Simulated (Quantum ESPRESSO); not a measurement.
## E(θ) between the sublattices of VSe

How does the energy of VSe follow the angle between its sublattices, and is it a Heisenberg cosine?

Calculated with Quantum ESPRESSO 7.5; PBEsol with U = 3.2 eV on V d (ortho-atomic projectors); plane waves with GBRV 1.5 PBEsol potentials, no spin-orbit coupling.

The database entry behind the starting cell is an old determination (1939), so it need not match the best structure at ambient conditions.

### 1. The starting structure

Symmetry: P6_3/mmc, No. 194, hexagonal system. The conventional cell has a = 3.582 Å, b = 3.582 Å, c = 5.992 Å, α = 90.00°, β = 90.00°, γ = 120.00°. V has 6 Se at 2.55 Å nearest. Nearest to Se lie 6 V at 2.55 Å. Farther neighbours and most contacts between anions are not listed.

The cell comes from the Crystallography Open Database.

### 2. The collinear order that defines the sublattices

Typed as antiferro +-. 

The input, pw.in:

```
&CONTROL
  calculation = 'scf'
  prefix = 'pwscf'
  outdir = './tmp'
  pseudo_dir = './pseudo'
  disk_io = 'nowf'
/
&SYSTEM
  ibrav = 0
  celldm(1) = 8
  nat = 4
  ntyp = 3
  ecutwfc = 34
  ecutrho = 238
  nbnd = 27
  occupations = 'smearing'
  smearing = 'fd'
  degauss = 0.00734986
  nspin = 2
  starting_magnetization(1) = 0.1538
  starting_magnetization(2) = -0.1538
  starting_magnetization(3) = 0
/
&ELECTRONS
  conv_thr = 4d-08
  electron_maxstep = 150
  mixing_beta = 0.3
/
ATOMIC_SPECIES
V1     50.9415 v_pbesol_v1.4.uspp.F.UPF
V2     50.9415 v_pbesol_v1.4.uspp.F.UPF
Se     78.9710 se_pbesol_v1.uspp.F.UPF
CELL_PARAMETERS alat
   0.8461248723012    0.0000000000000    0.0000000000000
  -0.4230624361506    0.7327656341971    0.0000000000000
   0.0000000000000    0.0000000000000    1.4154048673447
ATOMIC_POSITIONS crystal
V1      0.0000000000    0.0000000000    0.0000000000
V2      0.0000000000    0.0000000000    0.5000000000
Se      0.3333333333    0.6666666667    0.2500000000
Se      0.6666666667    0.3333333333    0.7500000000
K_POINTS automatic
4 4 2 0 0 0
HUBBARD {ortho-atomic}
U V1-3d 3.2000
U V2-3d 3.2000
```

Started as:

```sh
> OMP_NUM_THREADS=1 mpirun -n 4 pw.x -nk 4 -in pw.in > pw.out
```

The log of the run:

```text
Program PWSCF v.7.5 starts

     Message from routine setup:
     using ibrav=0 with symmetry is DISCOURAGED, use correct ibrav instead

     K-points division:     npool     =       4
     Subspace diagonalization in iterative solution of the eigenvalue problem:

     G-vector sticks info
     --------------------
     sticks:   dense  smooth     PW     G-vecs:    dense   smooth      PW
     Sum         745     433    127                27775    12115    1997

     Using Slab Decomposition

     bravais-lattice index     =            0
     lattice parameter (alat)  =       8.0000  a.u.
     unit-cell volume          =     449.3143 (a.u.)^3
     number of atoms/cell      =            4
     number of atomic types    =            3
     number of electrons       =        38.00
     number of Kohn-Sham states=           27
     kinetic-energy cutoff     =      34.0000  Ry
     charge density cutoff     =     238.0000  Ry
     scf convergence threshold =      4.0E-08
     mixing beta               =       0.3000
     number of iterations used =            8  plain     mixing
     Exchange-correlation= SLA  PW   PSX  PSC
                           (   1   4  10   8   0   0   0)
     Hubbard projectors: ortho-atomic
     Hubbard parameters of DFT+U (Dudarev formulation) in eV:
     U(V1-3d) =  3.2000
     U(V2-3d) =  3.2000

     Internal variables: lda_plus_u =T, lda_plus_u_kind = 0

     Internal variables: orbital_resolved =F, hub_pot_fix =F, apply_U = F

     celldm(1)=   8.000000  celldm(2)=   0.000000  celldm(3)=   0.000000
     celldm(4)=   0.000000  celldm(5)=   0.000000  celldm(6)=   0.000000

     crystal axes: (cart. coord. in units of alat)
               a(1) = (   0.846125   0.000000   0.000000 )
               a(2) = (  -0.423062   0.732766   0.000000 )
               a(3) = (   0.000000   0.000000   1.415405 )

     reciprocal axes: (cart. coord. in units 2 pi/alat)
               b(1) = (  1.181859  0.682346 -0.000000 )
               b(2) = (  0.000000  1.364693  0.000000 )
               b(3) = (  0.000000 -0.000000  0.706512 )

     PseudoPot. # 1 for V  read from file:
     v_pbesol_v1.4.uspp.F.UPF
     Pseudo is Ultrasoft + core correction, Zval = 13.0
     Generated by new atomic code, or converted to UPF format
     Using radial grid of  853 points,  6 beta functions with:
                l(1) =   0
                l(2) =   0
                l(3) =   1
                l(4) =   1
                l(5) =   2
                l(6) =   2
     Q(r) pseudized with  8 coefficients,  rinner =    1.100   1.100   1.100
                                                       1.100   1.100

     PseudoPot. # 2 for V  read from file:
     v_pbesol_v1.4.uspp.F.UPF
     Pseudo is Ultrasoft + core correction, Zval = 13.0
     Generated by new atomic code, or converted to UPF format
     Using radial grid of  853 points,  6 beta functions with:
                l(1) =   0
                l(2) =   0
                l(3) =   1
                l(4) =   1
                l(5) =   2
                l(6) =   2
     Q(r) pseudized with  8 coefficients,  rinner =    1.100   1.100   1.100
                                                       1.100   1.100

     PseudoPot. # 3 for Se read from file:
     se_pbesol_v1.uspp.F.UPF
     Pseudo is Ultrasoft + core correction, Zval =  6.0
     Generated by new atomic code, or converted to UPF format
     Using radial grid of  877 points,  6 beta functions with:
                l(1) =   0
                l(2) =   0
                l(3) =   1
                l(4) =   1
                l(5) =   2
                l(6) =   2
     Q(r) pseudized with  8 coefficients,  rinner =    1.300   1.300   1.300
                                                       1.300   1.300

     atomic species   valence    mass     pseudopotential
     V1               13.00    50.94150     V ( 1.00)
     V2               13.00    50.94150     V ( 1.00)
     Se                6.00    78.97100     Se( 1.00)

     Starting magnetic structure
     atomic species   magnetization
     V1              0.154
     V2             -0.154
     Se              0.000

     12 Sym. Ops., with inversion, found

   Cartesian axes

     site n.     atom                  positions (alat units)
         1        V1     tau(   1) = (   0.0000000   0.0000000   0.0000000  )
         2        V2     tau(   2) = (   0.0000000   0.0000000   0.7077024  )
         3        Se     tau(   3) = (  -0.0000000   0.4885104   0.3538512  )
         4        Se     tau(   4) = (   0.4230624   0.2442552   1.0615537  )

     number of k points=     8  Fermi-Dirac smearing, width (Ry)=  0.0073
                       cart. coord. in units 2pi/alat
        k(    1) = (   0.0000000   0.0000000   0.0000000), wk =   0.0312500
        k(    2) = (   0.0000000   0.0000000  -0.3532558), wk =   0.0312500
        k(    3) = (   0.0000000   0.3411732   0.0000000), wk =   0.1875000
        k(    4) = (   0.0000000   0.3411732  -0.3532558), wk =   0.1875000
        k(    5) = (   0.0000000  -0.6823464   0.0000000), wk =   0.0937500
        k(    6) = (   0.0000000  -0.6823464  -0.3532558), wk =   0.0937500
        k(    7) = (   0.2954647   0.5117598   0.0000000), wk =   0.1875000
        k(    8) = (   0.2954647   0.5117598  -0.3532558), wk =   0.1875000

     Dense  grid:    27775 G-vectors     FFT dimensions: (  36,  36,  60)

     Smooth grid:    12115 G-vectors     FFT dimensions: (  25,  25,  45)

     Check: negative core charge=   -0.000003
     Generating pointlists ...
     new r_m :   0.2488 (alat units)  1.9906 (a.u.) for type    1
     new r_m :   0.2488 (alat units)  1.9906 (a.u.) for type    2
     new r_m :   0.2488 (alat units)  1.9906 (a.u.) for type    3

     Initial potential from superposition of free atoms

     starting charge      37.9976, renormalised to      38.0000

     negative rho (up, down):  1.134E-03 1.134E-03

     STARTING HUBBARD OCCUPATIONS:

     =================== HUBBARD OCCUPATIONS ===================
     ------------------------ ATOM    1 ------------------------
     Tr[ns(  1)] (up, down, total) =   3.00000  0.00000  3.00000
     Atomic magnetic moment for atom   1 =   3.00000
     [... lines left out ...]
     ------------------------ ATOM    2 ------------------------
     Tr[ns(  2)] (up, down, total) =   0.00000  3.00000  3.00000
     Atomic magnetic moment for atom   2 =  -3.00000
     [... lines left out ...]
     Number of occupied Hubbard levels =    6.0000

     Atomic wfc used for Hubbard projectors are orthogonalized

     Starting wfcs are   28 randomized atomic wfcs

     Self-consistent Calculation

     iteration #  1     ecut=    34.00 Ry     beta= 0.30
     Davidson diagonalization with overlap
     ethr =  1.00E-02,  avg # of iterations =  3.5

     =================== HUBBARD OCCUPATIONS ===================
     ------------------------ ATOM    1 ------------------------
     Tr[ns(  1)] (up, down, total) =   3.54256  0.54433  4.08689
     Atomic magnetic moment for atom   1 =   2.99823
     [... lines left out ...]
     ------------------------ ATOM    2 ------------------------
     Tr[ns(  2)] (up, down, total) =   0.54428  3.54140  4.08568
     Atomic magnetic moment for atom   2 =  -2.99711
     [... lines left out ...]
     Number of occupied Hubbard levels =    8.1726

     Threshold (ethr) on eigenvalues was too large:
     Diagonalizing with lowered threshold

     Davidson diagonalization with overlap
     ethr =  3.14E-04,  avg # of iterations =  2.3

     negative rho (up, down):  1.097E-03 1.097E-03

     total energy              =    -376.34933530 Ry
     estimated scf accuracy    <       0.11101167 Ry

     total magnetization       =    -0.00 Bohr mag/cell
     absolute magnetization    =     5.95 Bohr mag/cell

     iteration #  2     ecut=    34.00 Ry     beta= 0.30
     Davidson diagonalization with overlap
     ethr =  2.92E-04,  avg # of iterations =  2.0

     negative rho (up, down):  1.107E-03 1.107E-03

     total energy              =    -376.41023675 Ry
     estimated scf accuracy    <       0.05773301 Ry

     total magnetization       =    -0.00 Bohr mag/cell
     absolute magnetization    =     5.79 Bohr mag/cell

     iteration #  3     ecut=    34.00 Ry     beta= 0.30
     Davidson diagonalization with overlap
     ethr =  1.52E-04,  avg # of iterations =  1.4

     negative rho (up, down):  1.402E-03 1.402E-03

     total energy              =    -376.43950051 Ry
     estimated scf accuracy    <       0.03357325 Ry

     total magnetization       =     0.00 Bohr mag/cell
     absolute magnetization    =     5.84 Bohr mag/cell

     [... further iterations left out ...]

     iteration # 10     ecut=    34.00 Ry     beta= 0.30
     Davidson diagonalization with overlap
     ethr =  1.05E-08,  avg # of iterations =  3.7

     negative rho (up, down):  1.388E-03 1.388E-03

     total energy              =    -376.44581033 Ry
     estimated scf accuracy    <       0.00000213 Ry

     total magnetization       =    -0.00 Bohr mag/cell
     absolute magnetization    =     5.91 Bohr mag/cell

     iteration # 11     ecut=    34.00 Ry     beta= 0.30
     Davidson diagonalization with overlap
     ethr =  5.62E-09,  avg # of iterations =  2.0

     negative rho (up, down):  1.389E-03 1.389E-03

     total energy              =    -376.44581135 Ry
     estimated scf accuracy    <       0.00000014 Ry

     total magnetization       =     0.00 Bohr mag/cell
     absolute magnetization    =     5.91 Bohr mag/cell

     iteration # 12     ecut=    34.00 Ry     beta= 0.30
     Davidson diagonalization with overlap
     ethr =  3.77E-10,  avg # of iterations =  3.6

     negative rho (up, down):  1.389E-03 1.389E-03

     total energy              =    -376.44581162 Ry
     estimated scf accuracy    <       0.00000009 Ry

     total magnetization       =    -0.00 Bohr mag/cell
     absolute magnetization    =     5.91 Bohr mag/cell

     iteration # 13     ecut=    34.00 Ry     beta= 0.30
     Davidson diagonalization with overlap
     ethr =  2.43E-10,  avg # of iterations =  2.3

     negative rho (up, down):  1.389E-03 1.389E-03

     Magnetic moment per site  (integrated on atomic sphere of radius R)
     atom   1 (R=0.249)  charge= 11.1538  magn=  2.4364
     atom   2 (R=0.249)  charge= 11.1538  magn= -2.4364
     atom   3 (R=0.249)  charge=  4.0781  magn= -0.0000
     atom   4 (R=0.249)  charge=  4.0781  magn= -0.0000

     End of self-consistent calculation

     =================== HUBBARD OCCUPATIONS ===================
     ------------------------ ATOM    1 ------------------------
     Tr[ns(  1)] (up, down, total) =   3.38940  0.48303  3.87242
     Atomic magnetic moment for atom   1 =   2.90637
     [... lines left out ...]
     ------------------------ ATOM    2 ------------------------
     Tr[ns(  2)] (up, down, total) =   0.48302  3.38939  3.87241
     Atomic magnetic moment for atom   2 =  -2.90637
     [... lines left out ...]
     Number of occupied Hubbard levels =    7.7448

     [... lines left out ...]
     the Fermi energy is    12.7674 ev

!    total energy              =    -376.44581182 Ry
     estimated scf accuracy    <       0.00000001 Ry
     smearing contrib. (-TS)   =      -0.00001068 Ry
     internal energy E=F+TS    =    -376.44580114 Ry

     The total energy is F=E-TS. E is the sum of the following terms:
     one-electron contribution =    -134.62042747 Ry
     hartree contribution      =      84.55312356 Ry
     xc contribution           =     -98.55049193 Ry
     ewald contribution        =    -228.03800416 Ry
     Hubbard energy            =       0.20999886 Ry

     total magnetization       =     0.00 Bohr mag/cell
     absolute magnetization    =     5.91 Bohr mag/cell

     convergence has been achieved in  13 iterations

=------------------------------------------------------------------------------=
   JOB DONE.
=------------------------------------------------------------------------------=
```

Wall time 6.3 s (4 MPI ranks of Arm Neoverse V2, shared host); peak memory 0.36 GiB; 25 s of CPU time.

Spin moment in the atom's sphere by atom:

| atom | spin moment in the atom's sphere (μB) |
| --- | --- |
| V1 | 2.44 |
| V2 | -2.44 |
| Se3 | 0.00 |
| Se4 | 0.00 |

Read from the output:

- smearing term TS: 1.45e-4 eV
- magnetization: 0 μB
- absolute magnetization: 5.913 μB
- final state: antiferromagnetic

Spin density in the ac plane at fractional y = 0.000, with atoms of V within 0.2 Å of it.

Values in e/Å³, 23 rows by 14 columns, each cell a mean:
```
 2.4  1.5  0.8  0.3  0.1  0.1  0.0  0.0  0.0  0.1  0.1  0.4  0.9  1.6
 1.7  0.9  0.3  0.2  0.1  0.0  0.0  0.0  0.0  0.0  0.1  0.2  0.4  1.0
 0.6  0.4  0.2  0.1  0.0  0.0  0.0  0.0  0.0  0.0  0.1  0.1  0.2  0.4
 0.2  0.1  0.1  0.0  0.0  0.0  0.0  0.0  0.0  0.0  0.0  0.1  0.1  0.2
 0.1  0.0  0.0  0.0  0.0  0.0  0.0  0.0  0.0  0.0  0.0  0.0  0.0  0.1
 0.0  0.0  0.0  0.0  0.0  0.0  0.0  0.0  0.0  0.0  0.0  0.0  0.0  0.0
-0.1 -0.1  0.0  0.0  0.0  0.0  0.0  0.0  0.0  0.0  0.0  0.0  0.0 -0.1
-0.3 -0.2 -0.1 -0.1  0.0  0.0  0.0  0.0  0.0  0.0  0.0 -0.1 -0.1 -0.2
-0.8 -0.5 -0.2 -0.1 -0.1  0.0  0.0  0.0  0.0  0.0 -0.1 -0.1 -0.2 -0.5
-2.1 -1.0 -0.4 -0.2 -0.1  0.0  0.0  0.0  0.0  0.0 -0.1 -0.2 -0.5 -1.2
-2.3 -1.8 -1.0 -0.4 -0.1 -0.1  0.0  0.0  0.0 -0.1 -0.2 -0.5 -1.1 -1.9
-2.2 -2.0 -1.1 -0.4 -0.1 -0.1  0.0  0.0  0.0 -0.1 -0.2 -0.5 -1.3 -2.1
-2.3 -1.2 -0.5 -0.2 -0.1  0.0  0.0  0.0  0.0 -0.1 -0.1 -0.3 -0.6 -1.4
-1.0 -0.6 -0.2 -0.1 -0.1  0.0  0.0  0.0  0.0  0.0 -0.1 -0.1 -0.3 -0.6
-0.3 -0.2 -0.1 -0.1  0.0  0.0  0.0  0.0  0.0  0.0  0.0 -0.1 -0.1 -0.3
-0.1 -0.1 -0.1  0.0  0.0  0.0  0.0  0.0  0.0  0.0  0.0  0.0 -0.1 -0.1
 0.0  0.0  0.0  0.0  0.0  0.0  0.0  0.0  0.0  0.0  0.0  0.0  0.0  0.0
 0.0  0.0  0.0  0.0  0.0  0.0  0.0  0.0  0.0  0.0  0.0  0.0  0.0  0.0
 0.1  0.1  0.1  0.0  0.0  0.0  0.0  0.0  0.0  0.0  0.0  0.0  0.1  0.1
 0.4  0.3  0.1  0.1  0.0  0.0  0.0  0.0  0.0  0.0  0.0  0.1  0.2  0.3
 1.4  0.8  0.3  0.1  0.1  0.0  0.0  0.0  0.0  0.0  0.1  0.2  0.3  0.9
 2.4  1.4  0.6  0.3  0.1  0.0  0.0  0.0  0.0  0.1  0.1  0.3  0.7  1.5
 2.1  2.1  1.2  0.4  0.1  0.1  0.0  0.0  0.0  0.1  0.2  0.5  1.4  2.2
```
Columns run along a (3.6 Å), rows up along c (6.0 Å). Atoms in or near the plane, at fractional coordinates: V at (0.00, 0.00), V at (0.00, 0.50).

Valence density in the ac plane at fractional y = 0.000, with atoms of V within 0.2 Å of it. It is the smooth field of the valence electrons, not physical close to the nuclei.

Ten even steps from '0' (0 e/Å³) to '9' (10 e/Å³), each cell a mean:
```
99400000000159
74100000000025
11000000000001
00000000000000
00000000000000
00000000000000
00000000000000
00000000000000
21000000000001
85200000000026
69400000000169
49510000000169
97200000000038
32000000000002
00000000000000
00000000000000
00000000000000
00000000000000
00000000000000
00000000000000
53100000000014
98300000000149
29510000000169
```
Columns run along a (3.6 Å), rows up along c (6.0 Å). Atoms in or near the plane, at fractional coordinates: V at (0.00, 0.00), V at (0.00, 0.50).

### 3. The parallel state in the same cell

This run has no penalty. It is needed because the penalty of the later runs acts on every atom: an induced moment is typed with its parallel value times cos(θ/2) along z and its opposed value times sin(θ/2) along x, rounded to 0.01 μB.

The input, pw.in:

```
&CONTROL
  calculation = 'scf'
  prefix = 'pwscf'
  outdir = './tmp'
  pseudo_dir = './pseudo'
  disk_io = 'nowf'
/
&SYSTEM
  ibrav = 0
  celldm(1) = 8
  nat = 4
  ntyp = 2
  ecutwfc = 34
  ecutrho = 238
  nbnd = 29
  occupations = 'smearing'
  smearing = 'fd'
  degauss = 0.00734986
  nspin = 2
  starting_magnetization(1) = 0.1538
  starting_magnetization(2) = 0
/
&ELECTRONS
  conv_thr = 4d-08
  electron_maxstep = 150
  mixing_beta = 0.3
/
ATOMIC_SPECIES
V      50.9415 v_pbesol_v1.4.uspp.F.UPF
Se     78.9710 se_pbesol_v1.uspp.F.UPF
CELL_PARAMETERS alat
   0.8461248723012    0.0000000000000    0.0000000000000
  -0.4230624361506    0.7327656341971    0.0000000000000
   0.0000000000000    0.0000000000000    1.4154048673447
ATOMIC_POSITIONS crystal
V       0.0000000000    0.0000000000    0.0000000000
V       0.0000000000    0.0000000000    0.5000000000
Se      0.3333333333    0.6666666667    0.2500000000
Se      0.6666666667    0.3333333333    0.7500000000
K_POINTS automatic
4 4 2 0 0 0
HUBBARD {ortho-atomic}
U V-3d 3.2000
```

The log of the run:

```text
     [... lines left out ...]
Program PWSCF v.7.5 starts
     [... lines left out ...]
     number of atoms/cell      =            4
     [... lines left out ...]
     number of electrons       =        38.00
     number of Kohn-Sham states=           29
     kinetic-energy cutoff     =      34.0000  Ry
     charge density cutoff     =     238.0000  Ry
     scf convergence threshold =      4.0E-08
     [... lines left out ...]
     24 Sym. Ops., with inversion, found (12 have fractional translation)
     [... lines left out ...]
     number of k points=     8  Fermi-Dirac smearing, width (Ry)=  0.0073
     [... lines left out ...]
     iteration # 15     ecut=    34.00 Ry     beta= 0.30
     [... lines left out ...]
     Magnetic moment per site  (integrated on atomic sphere of radius R)
     atom   1 (R=0.249)  charge= 11.1624  magn=  2.5088
     atom   2 (R=0.249)  charge= 11.1624  magn=  2.5088
     atom   3 (R=0.249)  charge=  4.0821  magn= -0.0409
     atom   4 (R=0.249)  charge=  4.0821  magn= -0.0409
     [... lines left out ...]
     Tr[ns(  1)] (up, down, total) =   3.42961  0.43185  3.86146
     [... lines left out ...]
     Tr[ns(  2)] (up, down, total) =   3.42961  0.43185  3.86146
     [... lines left out ...]
     the Fermi energy is    12.7902 ev
!    total energy              =    -376.42638113 Ry
     estimated scf accuracy    <       0.00000001 Ry
     smearing contrib. (-TS)   =      -0.00036959 Ry
     [... lines left out ...]
     total magnetization       =     5.99 Bohr mag/cell
     absolute magnetization    =     6.21 Bohr mag/cell
     convergence has been achieved in  15 iterations
```

It took 6.3 s on 4 MPI ranks; peak memory 0.36 GiB; 25 s of CPU time.

Spin moment in the atom's sphere by atom:

| atom | spin moment in the atom's sphere (μB) |
| --- | --- |
| V1 | 2.51 |
| V2 | 2.51 |
| Se3 | -0.04 |
| Se4 | -0.04 |

Read from the output:

```yaml
smearing_term_ts: 0.005029 eV
magnetization: 5.993 μB
absolute_magnetization: 6.21 μB
final_state: ferromagnetic
```

(Part 1 of 3 ends here.)

[Logs and program files are shortened in this print: banners, set-up blocks, solver, clock and traceback lines can be left out without a mark of their own.]

[Logs are printed without paths, hosts, clocks, repeated set-up lines and the standing remarks that a program may print on its own settings, such as how far it seeks lower states.]

[Hosts, paths, dates, database ids (printed as entryN), source tags and the programs' standing remarks are cut or masked in the printed files.]

[Where a cell is said to come from a database of computed structures, the database is the Materials Project.]
